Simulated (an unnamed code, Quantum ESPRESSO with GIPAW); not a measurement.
# Solid-state NMR of KBr by GIPAW

Wanted: NMR shieldings for each site of KBr.

Main program and level: Quantum ESPRESSO with GIPAW 8.0dev (patched build); DFT, PBE, plane-wave PAW (pslibrary 1.0.0 recipes), scalar-relativistic, GIPAW; a patched development version of the program.

Report form: the programs' logs are mostly left out.

## (1) The starting structure

The structure is cubic, space group Pm-3m (No. 221). The conventional cell has a = 4.037 Å, b = 4.037 Å, c = 4.037 Å, α = 90.00°, β = 90.00°, γ = 90.00°. Br has 8 K at 3.50 Å nearest. Nearest to K lie 8 Br at 3.50 Å. Farther neighbours and most contacts between anions are not listed.

As a file:

```cif
data_structure
_symmetry_space_group_name_H-M 'P 1'
_symmetry_Int_Tables_number 1
_cell_length_a 4.0365
_cell_length_b 4.0365
_cell_length_c 4.0365
_cell_angle_alpha 90.000
_cell_angle_beta 90.000
_cell_angle_gamma 90.000
_cell_volume 65.77
loop_
_atom_site_label
_atom_site_type_symbol
_atom_site_fract_x
_atom_site_fract_y
_atom_site_fract_z
_atom_site_occupancy
Br1 Br 0.50000 0.50000 0.50000 1
K2 K 0.00000 0.00000 0.00000 1
```

The cell is a computed entry of the Materials Project; it need not be the form that is stable at ambient conditions.

This structure had its atoms and cell relaxed beforehand (DFT, PBE, plane-wave PAW (pslibrary 1.0.0 recipes), Quantum ESPRESSO with GIPAW), starting from the database entry, since shieldings follow bond lengths closely.

## (2) The SCF step

The shielding is a linear response of the occupied states, which this run provides. It is converged far beyond what an energy needs, since the response uses the wavefunctions themselves. No empty states are asked for: the response is solved without them. The mesh has a spacing of 0.26 Å⁻¹ at most. The PAW files were made with ld1.x from the pslibrary 1.0.0 recipes, with GIPAW reconstruction switched on.

The input, scf.in:

```
&control
  calculation = 'scf'
  prefix = 'x'
  outdir = './tmp/'
  pseudo_dir = './'
/
&system
  ibrav = 0
  nat = 2
  ntyp = 2
  ecutwfc = 55
  ecutrho = 330
  nbnd = 8
/
&electrons
  conv_thr = 1.0d-10
  mixing_beta = 0.7
  electron_maxstep = 100
/
ATOMIC_SPECIES
  Br 79.904 Br.pbe-n-kjpaw_psl.1.0.0-gipaw.UPF
  K 39.098 K.pbe-spn-kjpaw_psl.1.0.0-gipaw.UPF
CELL_PARAMETERS angstrom
  4.03654508 0.00000000 0.00000000
  0.00000000 4.03654508 0.00000000
  0.00000000 0.00000000 4.03654508
ATOMIC_POSITIONS crystal
  Br 0.50000000 0.50000000 0.50000000
  K 0.00000000 0.00000000 0.00000000
K_POINTS automatic
  6 6 6 1 1 1
```

Launch:

```console
$ mpirun -np 2 pw.x -nk 2 -in scf.in > scf.out
```

It took 8.1 s on 2 MPI ranks of Arm Neoverse V2, shared host; peak memory 0.27 GiB; 16 s of CPU time.

It converged in 11 cycles to an estimated accuracy of 9e-12 Ry, on 10 irreducible k-points.

## (3) Magnetic response

The job finds the current that a weak uniform field induces (applied as a long wave, q_gipaw) and the field that this current makes at each nucleus. On atoms with p or d valence electrons much of the paramagnetic part arises close to the nucleus, where the PAW partial waves rebuild the true states. pawproj makes the reconstruction use the PAW data sets' own projectors.

The input, nmr.in:

```
&inputgipaw
  job = 'nmr'
  prefix = 'x'
  tmp_dir = './tmp/'
  restart_mode = 'from_scratch'
  verbosity = 'low'
  q_gipaw = 0.01
  spline_ps = .true.
  conv_threshold = 1.0d-14
  use_nmr_macroscopic_shape = .true.
  pawproj(1) = .true.
  pawproj(2) = .true.
/
```

Launch:

```console
$ mpirun -np 2 gipaw.x -nk 2 -in nmr.in > nmr.out
```

Wall time 38 s (2 MPI ranks); peak memory 0.24 GiB.

The f-sum rule is met to 0.0017 of 17.3 (0.010 %). Converged shieldings require that this miss be small, but a small miss does not prove them.

From the symmetric part of each tensor, with principal values σ11 ≤ σ22 ≤ σ33: σ_iso is their mean, the span is σ33 − σ11 and the skew 3(σ_iso − σ22)/span. (gipaw.x prints an anisotropy in another convention.)

```tsv
site	atom no.	atoms in cell	σ_iso (ppm)	span (ppm)	skew
Br	1	1	2542	0	-
K	2	1	1178.6	0.0	-
```

The printed totals hold a macroscopic shape term of 9.0 ppm, which is taken off the shieldings here and below (some reference lines add a sphere's term back, as they say). It is the term of a spherical sample, from the valence susceptibility, a rough estimate, since the susceptibility converges slowly and lacks part of the PAW terms. Differences within the crystal don't depend on it, but shieldings of different compounds can't be compared to better than a few ppm without it.

Br and K sit on cubic site symmetry, where the tensor must be isotropic.

The quadrupolar nuclei (39K and 81Br) sit on sites where the field gradient vanishes by symmetry, so they have no quadrupolar coupling.

## (4) Sites, surroundings and shifts

Covalently bonded atoms count as neighbours within 1.18 times the sum of their radii. Otherwise a cation's neighbours lie within 1.2 times its shortest bond (1.3 for large cations, each anion's radius taken off where they differ), and an anion's are the cations that count it.

```tsv
site	atom no.	atoms in cell	surroundings	bonds (Å)	σ_iso (ppm)
Br	1	1	bound to K8	3.496	2542
K	2	1	KBr8	3.496	1178.6
```

## (5) What the settings change

Each row names what was changed: the structure as given shows what the relaxation did; another cutoff tests the basis; another functional shows how far the paramagnetic term hangs on the exchange-correlation form; GIPAW's default projectors test the reconstruction; another mesh tests the sampling of the zone.

Changes of σ_iso (ppm) against the run above (PBE, cutoffs 55 and 330 Ry, mesh 6×6×6, 91 s). Times are CPU times of pw.x and gipaw.x together, on 2 MPI ranks of Arm Neoverse V2, shared host; on a shared host they are rough. A run is marked as doubtful where the f-sum miss passes 0.015 electrons, or that much for each three atoms in larger cells (with Tl, Pb, Hg, Bi or Sn a third of that, or a mesh spacing over 0.26 Å⁻¹), or where the susceptibility is unphysically large.

```tsv
run	CPU time	f-sum miss	Br	K
structure as given	89 s	0.0015	+4.1	+1.3
cutoffs 35 and 280 Ry (coarse on purpose)	48 s	0.0072	-6.5	-4.6
revPBE	89 s	0.0011	+49.8	+10.8
GIPAW's own projectors	91 s	0.0017	-0.7	+0.3
mesh 4×4×4 (marked)	46 s	0.046	+37.0	+6.5
```

The largest move is +49.8 ppm, on Br, from revPBE.

## (6) What goes wrong with a poor setting

For contrast, the same job on a spoilt input.

Changes to scf.in since step 2:

```diff
@@ -20,4 +20,4 @@
 ATOMIC_SPECIES
-  Br 79.904 Br.pbe-n-kjpaw_psl.1.0.0-gipaw.UPF
-  K 39.098 K.pbe-spn-kjpaw_psl.1.0.0-gipaw.UPF
+  Br 79.904 Br.pbe-n-kjpaw_psl.1.0.0.UPF
+  K 39.098 K.pbe-spn-kjpaw_psl.1.0.0.UPF
 CELL_PARAMETERS angstrom
```

Launch:

```console
$ mpirun -np 2 pw.x -nk 2 -in scf.in > scf.out
```

This SCF reached its threshold; then the response:

Changes to nmr.in since step 3:

```diff
@@ -10,4 +10,2 @@
   use_nmr_macroscopic_shape = .true.
-  pawproj(1) = .true.
-  pawproj(2) = .true.
 /
```

Launch:

```console
$ mpirun -np 2 gipaw.x -nk 2 -in nmr.in > nmr.out
```

Wall time 37 s (2 MPI ranks); peak memory 0.24 GiB.

The run ends without an error, but the fault (files without GIPAW data) moves σ_iso of Br by -2480.1 ppm (both without the shape term); the f-sum rule is missed by 0.0017 electrons. Its numbers are not to be used. Without partial waves and core orbitals the core and reconstruction terms are missing.

## (7) What came out

```
39K shielding without shape term  : 1178.6 ppm
81Br shielding without shape term : 2542 ppm
```

39K has one site (KBr8), with isotropic shielding 1178.6 ppm (shape term left out). A shift needs a reference, δ = σ_ref − σ, fixed on measured compounds; for 39K of this kind at this level too few were at hand, or they scattered too widely about a line, so none is given. A finer mesh and a higher cutoff were not carried through on these files. The cheaper run with cutoffs 35 and 280 Ry takes about 50 % of the time and is off by 4.6 ppm on K, and by 6.5 ppm at most. The largest change with the functional is 49.8 ppm in absolute shielding; part of that drops out once each functional has its own reference line. This build of gipaw.x prints that it is not audited and that its numbers are no references by themselves. It also reports spline_ps as false although the input sets it; why was not traced.

[Logs are printed without paths, hosts, clocks, repeated set-up lines and the standing remarks that a program may print on its own settings, such as how far it seeks lower states.]

[Hosts, paths, dates, database ids (printed as entryN), source tags and the programs' standing remarks are cut or masked in the printed files.]

[Where no reference line passes its bar on scatter, no shift is given, so a measured shift of this compound may stand uncompared.]
